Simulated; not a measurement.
**AlN (F-43m): Te_N, q = +1**

One charge state (+1) of a substitutional impurity in AlN (F-43m), run in a cell of 54 host atoms with 1 N taken out and 1 Te put in.

Calculated with an electronic-structure code; plane-wave PAW DFT, r2SCAN; relaxation and single points of a defect supercell at fixed charge in a uniform background.

**1. The starting structure**

The cell holds 54 atoms: 27 Al, 26 N and 1 Te. Cell: a = 9.269 Å, b = 9.269 Å, c = 9.269 Å, α = 60.0°, β = 60.0°, γ = 60.0°. It derives from AlN (space group F-43m). Nearest the centre at fractional (0.417, 0.417, 0.417): Te28 at 0.00 Å, Al29 at 1.89 Å, Al45 at 1.89 Å, Al33 at 1.89 Å, Al27 at 1.89 Å, N30 at 3.09 Å, N24 at 3.09 Å, N12 at 3.09 Å. The cell carries charge +1.

As a file:

```xyz
54
Lattice="0.0000 6.5542 6.5542 6.5542 0.0000 6.5542 6.5542 6.5542 0.0000" Properties=species:S:1:pos:R:3 pbc="T T T"
Al    0.0000    0.0000    0.0000
N     1.0924    1.0924    1.0924
Al    2.1847    2.1847    0.0000
N     3.2771    3.2771    1.0924
Al    4.3695    4.3695    0.0000
N     5.4618    5.4618    1.0924
Al    2.1847    0.0000    2.1847
N     3.2771    1.0924    3.2771
Al    4.3695    2.1847    2.1847
N     5.4618    3.2771    3.2771
Al    6.5542    4.3695    2.1847
N     7.6466    5.4618    3.2771
Al    4.3695    0.0000    4.3695
N     5.4618    1.0924    5.4618
Al    6.5542    2.1847    4.3695
N     7.6466    3.2771    5.4618
Al    8.7389    4.3695    4.3695
N     9.8313    5.4618    5.4618
Al    0.0000    2.1847    2.1847
N     1.0924    3.2771    3.2771
Al    2.1847    4.3695    2.1847
N     3.2771    5.4618    3.2771
Al    4.3695    6.5542    2.1847
N     5.4618    7.6466    3.2771
Al    2.1847    2.1847    4.3695
N     3.2771    3.2771    5.4618
Al    4.3695    4.3695    4.3695
Te    5.4618    5.4618    5.4618
Al    6.5542    6.5542    4.3695
N     7.6466    7.6466    5.4618
Al    4.3695    2.1847    6.5542
N     5.4618    3.2771    7.6466
Al    6.5542    4.3695    6.5542
N     7.6466    5.4618    7.6466
Al    8.7389    6.5542    6.5542
N     9.8313    7.6466    7.6466
Al    0.0000    4.3695    4.3695
N     1.0924    5.4618    5.4618
Al    2.1847    6.5542    4.3695
N     3.2771    7.6466    5.4618
Al    4.3695    8.7389    4.3695
N     5.4618    9.8313    5.4618
Al    2.1847    4.3695    6.5542
N     3.2771    5.4618    7.6466
Al    4.3695    6.5542    6.5542
N     5.4618    7.6466    7.6466
Al    6.5542    8.7389    6.5542
N     7.6466    9.8313    7.6466
Al    4.3695    4.3695    8.7389
N     5.4618    5.4618    9.8313
Al    6.5542    6.5542    8.7389
N     7.6466    7.6466    9.8313
Al    8.7389    8.7389    8.7389
N     9.8313    9.8313    9.8313
```

Screening for the image-charge correction: ε∞ = 4.64, ε0 = 8.51, computed on the host (DFPT, PBEsol, on the r2SCAN cell), and a cell off the functional's own equilibrium shifts the ionic part.

The cell's shortest repeat is 9.3 Å.

**2. Relaxation, r2SCAN**

Each atom starts 0.05 Å or so off its site in a random direction: a symmetric start keeps its symmetry, and would miss off-centre moves and Jahn–Teller distortions. Forces are taken at one point at (¼, ¼, ¼). The cell holds 1 electron fewer than the neutral one, with a uniform background that keeps it neutral on the whole.

qp1.relax/input.yaml

```yaml
crystal:
  lattice:
    - [0.0, 2.18472995, 2.18472995]
    - [2.18472995, 0.0, 2.18472995]
    - [2.18472995, 2.18472995, 0.0]
  atoms:
    - { symbol: Al, position: [0.0, 0.0, 0.0] }
    - { symbol: "N", position: [0.25, 0.25, 0.25] }
  supercell: [3, 3, 3]
  defects: [{ substitution: { at: 27, symbol: Te } }]
total_charge: 1
basis:
  ecutwfc: 500
  xc_grid: 2
hamiltonian:
  xc: r2scan
  pseudopotentials: { kind: paw, paw: { folder: soft_1 } }
kpoints:
  mp_grid: { grid: [1, 1, 1], shift: [0.25, 0.25, 0.25] }
scf:
  occupations: { method: fixed }
  max_iter: 100
output:
  forces: true
  charged_corrections: { epsilon: 4.64, static_epsilon: 8.51 }
relax:
  f_tol: 0.02
  max_steps: 80
  random_displacement: { amplitude: 0.05, seed: 6510 }
checkpoint:
  write: "../qp1.relax.run"
  compress: false
  write_wavefunctions: true
  write_every: 100000
```

Run with:

```bash
$ dft run input.yaml --threads 4 --pin off --max-ram 7536MiB --backend cpu --events-out ev --progress --plain --runs-dir out
```

Numbers of over 12 decimals in the logs are rounded to 6 here.

The program printed:

```text
[... repeated set-up lines and file paths are left out, and long positions are rounded to six places ...]
Engine: dft, x86_64-unknown-linux-gnu
Pseudopotentials: kind: paw
Pseudopotential: Al, paw, valence charge 3, recommended cutoff 500 eV (meta_gga), soft_1/Al.paw
Pseudopotential: N, paw, valence charge 5, recommended cutoff 500 eV (meta_gga), soft_1/N.paw
Pseudopotential: Te, paw, valence charge 16, recommended cutoff 500 eV (meta_gga), soft_1/Te.paw
Functional definition: r2SCAN
  parameter k0 = 0.174
  parameter k1 = 0.065
  parameter a1 = 4.9479
  exchange = r2scan_x(k0 = k0, k1 = k1, a1 = a1)
  correlation = r2scan_c
Crystal: 54 atoms, lattice volume = 563.102 Å³
Basis set: ecut = 500 eV, 14331 PW (Γ), exchange–correlation on 144×144×144 points (8 copies of the dense FFT grid, shifted against one another)
Bands: 167, of which v1, the nominal top of the filled ones, is band 113 counted from 1 (112 counted from 0)
Symmetry: 1 space group operations
k-points: 1
Non-local potential: Al, projectors of the file, l = 0: 2, l = 1: 2, l = 2: 1
Non-local potential: N, projectors of the file, l = 0: 2, l = 1: 2, l = 2: 1
Non-local potential: Te, projectors of the file, l = 0: 2, l = 1: 2, l = 2: 2, l = 3: 1
PAW form: soft (Blöchl's): semilocal exchange-correlation on the pseudo side does not see the compensation charge
PAW frozen core: Al, regenerated for the run's functional (the file was generated under x = pbe(κ = 0.804, μ = 0.219515), c = pbe(β = 0.066725))
PAW frozen core: N, regenerated for the run's functional (the file was generated under x = pbe(κ = 0.804, μ = 0.219515), c = pbe(β = 0.066725))
PAW frozen core: Te, regenerated for the run's functional (the file was generated under x = pbe(κ = 0.804, μ = 0.219515), c = pbe(β = 0.066725))
PAW one-centre angular grid: Al, 302 points (default); XC on 160 Gauss nodes
PAW one-centre angular grid: N, 302 points (default); XC on 160 Gauss nodes
PAW one-centre angular grid: Te, 590 points (default); XC on 160 Gauss nodes
Initial density: superposition of atomic densities (chi_scale 0.1, normalization cell, long waves kept (reshape's long-wave potential 0.37 eV rms))
Initial wavefunctions: pseudopotential atomic-orbital guess
Functional: x = r2scan, c = r2scan; τ floored in thin density (d = 2e-4 eV/Å³)
SCF iter   1: F=—  HF=-31687.938027 eV  |F-HF|=—  |Δ(HF+E_count)|=         —  Δρ=1.37e-1  dr2=1.30e2  dr2_τ=1.45e1  ethr=3.10e-3  ⟨swp⟩=6.0  Hψ=586  notcnv=0  defer=51
preconditioner: auto → Resta (q_TF=auto, 2.343 Å⁻¹)  ε∞=3.3  [insulator: Δε(μ)=4.464 eV  Ē_g=15.223 eV  n_scr=112 (ndim 8)  ℏωp=23.0 eV  f_vac=0.000  ε∞_Penn≈3.3]
SCF iter   2: F=—  HF=-31656.211680 eV  |F-HF|=—  |Δ(HF+E_count)|=    3.17e1  Δρ=4.84e-2  dr2=1.04e1  dr2_τ=2.81e0  ethr=3.10e-3  ⟨swp⟩=4.0  Hψ=376  notcnv=0  defer=52
SCF iter   3: F=—  HF=-31658.297770 eV  |F-HF|=—  |Δ(HF+E_count)|=    2.09e0  Δρ=2.41e-2  dr2=2.32e0  dr2_τ=1.24e-1  ethr=3.10e-3  ⟨swp⟩=4.0  Hψ=294  notcnv=0  defer=52
SCF iter   4: F=—  HF=-31658.515675 eV  |F-HF|=—  |Δ(HF+E_count)|=   2.18e-1  Δρ=2.93e-3  dr2=3.48e-2  dr2_τ=5.17e-3  ethr=1.03e-3  ⟨swp⟩=3.0  Hψ=207  notcnv=0  defer=52
SCF iter   5: F=—  HF=-31658.519441 eV  |F-HF|=—  |Δ(HF+E_count)|=   3.77e-3  Δρ=1.13e-3  dr2=6.66e-3  dr2_τ=1.09e-3  ethr=1.54e-5  ⟨swp⟩=3.0  Hψ=292  notcnv=0  defer=52
SCF iter   6: F=—  HF=-31658.518539 eV  |F-HF|=—  |Δ(HF+E_count)|=   9.02e-4  Δρ=3.19e-4  dr2=5.28e-4  dr2_τ=5.79e-5  ethr=2.95e-6  ⟨swp⟩=2.0  Hψ=221  notcnv=0  defer=52
SCF iter   7: F=—  HF=-31658.518644 eV  |F-HF|=—  |Δ(HF+E_count)|=   1.05e-4  Δρ=6.93e-5  dr2=2.50e-5  dr2_τ=2.08e-6  ethr=2.34e-7  ⟨swp⟩=2.0  Hψ=237  notcnv=0  defer=52
SCF iter   8: F=-31658.518647 eV  HF=-31658.518648 eV  |F-HF|=8.13e-7  |Δ(HF+E_count)|=   3.74e-6  Δρ=2.23e-5  dr2=2.44e-6  dr2_τ=3.61e-7  ethr=4.42e-9  ⟨swp⟩=4.0  Hψ=505  notcnv=0
SCF 1 converged in 8 iterations: F = -31658.518647 eV  dr2 = 2.44e-6
  greatest PAW one-centre occupation: 0.999 electrons in one spin orbital (limit 2), on the Te atom at site 27 (counted from 0), in its partial waves of l = 2
relax step   1: F+E_penalty+E_count = -31658.51864697 eV  Δ(F+E_penalty+E_count) = +0.000e0 eV  max|allowed force component| = 1.414e1 eV/Å  Δτ_max = 0.0000 Å  (8 SCF iters, dr2 threshold 1.00e-5 eV, accepted)
[... the SCF cycles and remarks between the steps are left out from here to the last step ...]
relax step   2: F+E_penalty+E_count = -31670.86723654 eV  Δ(F+E_penalty+E_count) = -1.235e1 eV  max|allowed force component| = 6.116e0 eV/Å  Δτ_max = 0.1950 Å  (5 SCF iters, dr2 threshold 1.00e-4 eV, accepted)
relax step   3: F+E_penalty+E_count = -31675.91480449 eV  Δ(F+E_penalty+E_count) = -5.048e0 eV  max|allowed force component| = 1.511e0 eV/Å  Δτ_max = 0.2000 Å  (6 SCF iters, dr2 threshold 1.00e-4 eV, accepted)
relax step   4: F+E_penalty+E_count = -31676.28660169 eV  Δ(F+E_penalty+E_count) = -3.718e-1 eV  max|allowed force component| = 4.052e-1 eV/Å  Δτ_max = 0.0923 Å  (5 SCF iters, dr2 threshold 1.00e-4 eV, accepted)
relax step   5: F+E_penalty+E_count = -31676.23409057 eV  Δ(F+E_penalty+E_count) = +5.251e-2 eV  max|allowed force component| = 8.458e-1 eV/Å  Δτ_max = 0.0381 Å  (6 SCF iters, dr2 threshold 1.03e-5 eV, rejected (line search))
relax step   6: F+E_penalty+E_count = -31676.32828722 eV  Δ(F+E_penalty+E_count) = -4.169e-2 eV  max|allowed force component| = 1.629e-1 eV/Å  Δτ_max = 0.0190 Å  (7 SCF iters, accepted)
relax step   7: F+E_penalty+E_count = -31676.33316683 eV  Δ(F+E_penalty+E_count) = -4.880e-3 eV  max|allowed force component| = 4.496e-2 eV/Å  Δτ_max = 0.0071 Å  (5 SCF iters, dr2 threshold 1.91e-6 eV, accepted)
SCF iter   1: F=—  HF=-31676.333835 eV  |F-HF|=—  |Δ(HF+E_count)|=         —  Δρ=1.54e-4  dr2=2.51e-4  dr2_τ=4.87e-4  ethr=5.18e-7  ⟨swp⟩=4.0  Hψ=329  notcnv=0  defer=51
SCF iter   2: F=—  HF=-31676.333752 eV  |F-HF|=—  |Δ(HF+E_count)|=   8.23e-5  Δρ=7.43e-5  dr2=4.76e-5  dr2_τ=7.21e-7  ethr=1.11e-7  ⟨swp⟩=2.0  Hψ=257  notcnv=0  defer=50
SCF iter   3: F=—  HF=-31676.333519 eV  |F-HF|=—  |Δ(HF+E_count)|=   2.34e-4  Δρ=1.48e-5  dr2=1.01e-6  dr2_τ=2.33e-7  ethr=2.10e-8  ⟨swp⟩=2.0  Hψ=198  notcnv=0  defer=50
SCF iter   4: F=—  HF=-31676.333518 eV  |F-HF|=—  |Δ(HF+E_count)|=   9.81e-9  Δρ=5.88e-6  dr2=1.62e-7  dr2_τ=1.60e-8  ethr=4.42e-11  ⟨swp⟩=4.0  Hψ=505  notcnv=0
SCF iter   5: F=-31676.333519 eV  HF=-31676.333519 eV  |F-HF|=1.35e-9  |Δ(HF+E_count)|=   2.78e-8  Δρ=1.84e-6  dr2=2.01e-8  dr2_τ=8.29e-10  ethr=4.42e-11  ⟨swp⟩=4.0  Hψ=398  notcnv=0
SCF 8 converged in 5 iterations: F = -31676.333519 eV  dr2 = 2.01e-8
relax step   8: F+E_penalty+E_count = -31676.33351852 eV  Δ(F+E_penalty+E_count) = -3.517e-4 eV  max|allowed force component| = 4.156e-3 eV/Å  Δτ_max = 0.0017 Å  (5 SCF iters, accepted)
NSCF: frozen V_eff on 1 k-points
the band table was solved once a step of the walk had ended and its energy, with any forces and stress, was formed, with the checks that follow a solve (993 applications of the Hamiltonian). They found nothing against the state; [...]
iter 1 solved again at ethr=8.88e-12 eV; its pass at ethr=3.10e-3 eV (dr2=2.01e-8 eV) is discarded
SCF iter   1: F=—  HF=-31676.333519 eV  |F-HF|=—  |Δ(HF+E_count)|=         —  Δρ=1.84e-6  dr2=2.01e-8  dr2_τ=8.26e-10  ethr=8.88e-12  ⟨swp⟩=1.0  Hψ=467  notcnv=0
SCF iter   2: F=-31676.333519 eV  HF=-31676.333519 eV  |F-HF|=5.20e-10  |Δ(HF+E_count)|=  6.73e-10  Δρ=1.13e-6  dr2=7.48e-9  dr2_τ=1.47e-10  ethr=8.88e-12  ⟨swp⟩=3.0  Hψ=366  notcnv=0
SCF 9 converged in 2 iterations: F = -31676.333519 eV  dr2 = 7.48e-9
NSCF: frozen V_eff on 1 k-points
the band table was solved once a step of the walk had ended and its energy, with any forces and stress, was formed, with the checks that follow a solve (653 applications of the Hamiltonian). They found nothing against the state; [...]
SCF converged after 2 iterations
Free energy (F): -31676.333519 eV
Harris-Foulkes:  -31676.333519 eV  (|F-HF|=5.20e-10)
Internal energy: -31676.333519 eV  (E = F + TS)
E sigma→0 (E₀):  -31676.333519 eV
Fermi energy:    8.118383 eV
--- Per-component energies (eV) ---
  E_band       = 157.664678
  E_kinetic    = 4332.532602
  E_local      = -7191.025774  (includes V_loc(G=0)·N_el)
  E_nonlocal   = 1218.291319
  E_hartree    = 2951.767607
  E_xc         = -2655.496398
  E_vxc        = -3208.327746  (∫ρ·V_xc dr)
  E_paw        = -20910.926239  (= ΣΔE_a)
  E_vpaw       = -1067.996511  (= ΣTr[D̂ρ^β])
  E_aug_tail   = -0.000129  (compensation charges beyond the density's cutoff)
  E_vtau       = 170.656020  (kinetic-family band-sum trace: ∫τ·v_τ [+ j·A + Jᵃ·Aᵃ] dr)
  E_ewald      = -9419.369776
  E_core_change = -2.106730  (= ΣΔE_core)
  E_smearing   = -0.000000  (= −TS)
  E_closure    = -0.000000  (closes the sum)
  E_deformation_potential = 17.815074  (in the stress; not in F)
  Σ components = -31676.333519   (vs F -31676.333519, Δ=0.00e0)
--- Forces (eV/Å), atoms counted from 1 ---
  atom   1  Al     0.00209548     0.00144247     0.00222915
  atom   2  N     -0.00279347    -0.00389985    -0.00236141
  [... 9 atoms left out ...]
  atom  12  N      0.00015907     0.00001571     0.00082372
  [... 3 atoms left out ...]
  atom  16  N     -0.00048323     0.00092745     0.00103348
  [... 10 atoms left out ...]
  atom  27  Al     0.00139422     0.00201811     0.00095212
  atom  28  Te    -0.00006466    -0.00064914    -0.00241950
  atom  29  Al     0.00002378    -0.00010130    -0.00070758
  atom  30  N     -0.00110770    -0.00055168    -0.00265695
  [... 2 atoms left out ...]
  atom  33  Al    -0.00006152    -0.00085745     0.00069339
  atom  34  N     -0.00075784    -0.00250792    -0.00086328
  [... 10 atoms left out ...]
  atom  45  Al    -0.00063020     0.00108502     0.00261449
  atom  46  N     -0.00340967    -0.00110532    -0.00137522
  [... 8 atoms left out ...]
  max |Σ_I F_I| component: 4.60e-3 eV/Å
--- Charged-cell corrections in eV (Makov–Payne, q = +1.000 e, ε = 8.510) ---
  F (periodic)     = -31676.333519  (uncorrected; the corrections below are reported, never added to it)
  E_corr1          = +0.295917  (monopole, q²α_M/2εL)
  F Makov-Payne    = -31676.037602  (F + E_corr1; no measured alignment; for a localised charge, not one spread in a band: unchecked)
  no potential alignment in this run, which stands beside a crystal: run the host's input off dft write-host-input, and read the two finished runs by dft place-levels (neither reads a slab, a wire or a sheet, whose cell leaves a vacuum)
--- Band table (eV) ---
  k-point 0: bands = ["-27.7104", "-27.7027", "-27.7027", "-27.6588", [... 159 left out ...] "18.8327", "19.0022", "19.0603", "19.0605"]
--- Relaxed structure (8 steps of the walk, 7 accepted, 0 SCFs on fresh bases) ---
  F+E_penalty+E_count = -31676.33351852 eV   max|allowed force component| = 4.156e-3 eV/Å
  atoms:
    - { symbol: Al, position: [-0.000456, 0.000399, -0.000497] }
    - { symbol: N, position: [0.083619, 0.084497, 0.083589] }
    [... 9 atoms left out ...]
    - { symbol: N, position: [0.075750, 0.417880, 0.756887] }
    [... 3 atoms left out ...]
    - { symbol: N, position: [0.075729, 0.757806, 0.416977] }
    [... 10 atoms left out ...]
    - { symbol: Al, position: [0.313497, 0.314380, 0.313451] }
    - { symbol: Te, position: [0.416305, 0.417201, 0.416259] }
    - { symbol: Al, position: [0.313895, 0.314757, 0.724309] }
    - { symbol: N, position: [0.417129, 0.418001, 0.756690] }
    [... 2 atoms left out ...]
    - { symbol: Al, position: [0.313872, 0.725242, 0.313841] }
    - { symbol: N, position: [0.417113, 0.757634, 0.417067] }
    [... 10 atoms left out ...]
    - { symbol: Al, position: [0.724338, 0.314745, 0.313856] }
    - { symbol: N, position: [0.756740, 0.417996, 0.417075] }
    [... 8 atoms left out ...]
```

Run time: 99 s. Hardware: 4 threads of Intel Xeon Platinum 8259CL at 2.50GHz (Skylake/Cascade Lake), shared host; peak memory 1.3 GiB.

Step by step:

| step | energy less that of the first step (eV) | largest force component (eV/Å) |
| --- | --- | --- |
| 1 | 0.0000 | 14.1394 |
| 2 | -12.3486 | 6.1155 |
| 3 | -17.3962 | 1.5109 |
| 4 | -17.7680 | 0.4052 |
| 5 | -17.7154 | 0.8458 |
| 6 | -17.8096 | 0.1629 |
| 7 | -17.8145 | 0.0450 |
| 8 | -17.8149 | 0.0042 |

Relaxation step 5 was tried and not accepted.

The atoms that moved most (Å, from the sites as typed, ahead of the random displacement, the mean shift of all atoms taken out):

| atom | dx | dy | dz | length |
| --- | --- | --- | --- | --- |
| Al27 | -0.258 | -0.258 | -0.258 | 0.447 |
| Al33 | 0.252 | -0.253 | 0.252 | 0.438 |
| Al29 | 0.252 | 0.252 | -0.253 | 0.438 |
| Al45 | -0.253 | 0.252 | 0.252 | 0.437 |
| N34 | 0.049 | 0.007 | 0.049 | 0.070 |
| N30 | 0.049 | 0.049 | 0.008 | 0.069 |
| N46 | 0.008 | 0.049 | 0.049 | 0.069 |
| N32 | -0.003 | -0.046 | 0.049 | 0.067 |

The largest force component ends at 0.0042 eV/Å, within the tolerance of 0.02 eV/Å. The energy fell by 17.81 eV, counted from the randomly displaced start.

Neighbours of Te28 at the end:

| atom | distance (Å) |
| --- | --- |
| Al45 | 2.331 |
| Al33 | 2.331 |
| Al29 | 2.331 |
| Al27 | 2.334 |
| N26 | 3.151 |
| N10 | 3.151 |
| N22 | 3.151 |
| N44 | 3.157 |
| N16 | 3.157 |
| N32 | 3.157 |
| N12 | 3.157 |
| N24 | 3.157 |
| N40 | 3.157 |
| N46 | 3.163 |
| N34 | 3.163 |
| N30 | 3.163 |

[end of part 1 of 2]

[Logs are printed without paths, hosts, clocks, repeated set-up lines and the standing remarks that a program may print on its own settings, such as how far it seeks lower states.]

[Hosts, paths, dates, database ids (printed as entryN), source tags and the programs' standing remarks are cut or masked in the printed files.]

[A defect's name tells the site on which it was built; relaxed atoms can leave that site.]

[For some hosts the program warned that the k-mesh of the response run may be too coarse for force constants and the static dielectric constant; such warnings are not shown here.]
